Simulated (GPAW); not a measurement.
Computed results, one entry a study.

```
! title: Optical response of PbF2 (Fluorocronite)
! method: DFT, PBE, plane-wave PAW (GPAW data sets), scalar-relativistic, RPA, optical limit
! program: GPAW 26.7.0
! settings: response mesh 9×9×9, line width 0.15 eV, local field cutoff 50 eV, cutoff 500 eV, RPA kernel
! cost: 1 run, 12 s in all on 1 thread of Arm Neoverse V1, shared host (the runs of this entry)
! notes: The database entry behind the starting cell differs from later determinations by our own check (0.1 to 0.3 % short, probably kX units). In this version of GPAW the matrix elements of the optical limit are incomplete, which can lower ε − 1 by up to a tenth where first-row anions or d states rule, and shift it by more in d metals. Excitons and phonon-assisted transitions are missing; PBE gaps are as a rule too small, which pulls the onset down and ε∞ up, while the missing spin-orbit coupling works the other way with such heavy atoms. Distinct maxima of Im ε, read by a parabola through the highest points, lie at 5.66 eV (3.7), 6.92 eV (4.4), 8.03 eV (5.7) and 9.46 eV (3.7).
! electronic dielectric constant ε∞, mean over x, y and z (by symmetry where fewer were run) (RPA): 3.17
! main peak of Im epsilon, first axis: 8.03 eV
CELL_PARAMETERS angstrom
0.00000 2.96366 2.96366
2.96366 0.00000 2.96366
2.96366 2.96366 0.00000
ATOMIC_POSITIONS crystal
Pb 0.00000 0.00000 0.00000
F 0.75000 0.75000 0.75000
F 0.25000 0.25000 0.25000
```

```
! title: BN: optical spectrum from first principles
! method: DFT, LDA, plane-wave PAW (GPAW data sets), scalar-relativistic, RPA, optical limit (and 2 further levels or steps)
! program: GPAW 26.7.0
! settings of one run: response mesh 15×15×7, line width 0.15 eV, local field cutoff 50 eV, cutoff 500 eV, RPA kernel
! cost: 3 runs, 62 s in all on 1 thread of Arm Neoverse V1, shared host (the runs of this entry)
! notes: The database entry behind the starting cell has ideal inner coordinates that were not refined. Excitons and phonon-assisted transitions are missing; LDA gaps are as a rule too small, which pulls the onset down and ε∞ up. Distinct maxima of Im ε, read by a parabola through the highest points, lie at 11.49 eV (12) and 13.62 eV (8.0) for E ∥ x.
! electronic dielectric constant ε∞, mean over x, y and z (by symmetry where fewer were run) (RPA): 4.57
! main peak of Im epsilon, first axis: 11.5 eV
CELL_PARAMETERS angstrom
2.53600 0.00000 0.00000
-1.26800 2.19624 0.00000
0.00000 0.00000 4.19900
ATOMIC_POSITIONS crystal
N 0.33333 0.66667 0.87500
N 0.66667 0.33333 0.37500
B 0.33333 0.66667 0.50000
B 0.66667 0.33333 0.00000
```

[Machine, clock and banner lines and Python warnings are left out of the logs.]

[Logs are printed without paths, hosts, clocks, repeated set-up lines and the standing remarks that a program may print on its own settings, such as how far it seeks lower states.]

[Hosts, paths, dates, database ids (printed as entryN), source tags and the programs' standing remarks are cut or masked in the printed files.]
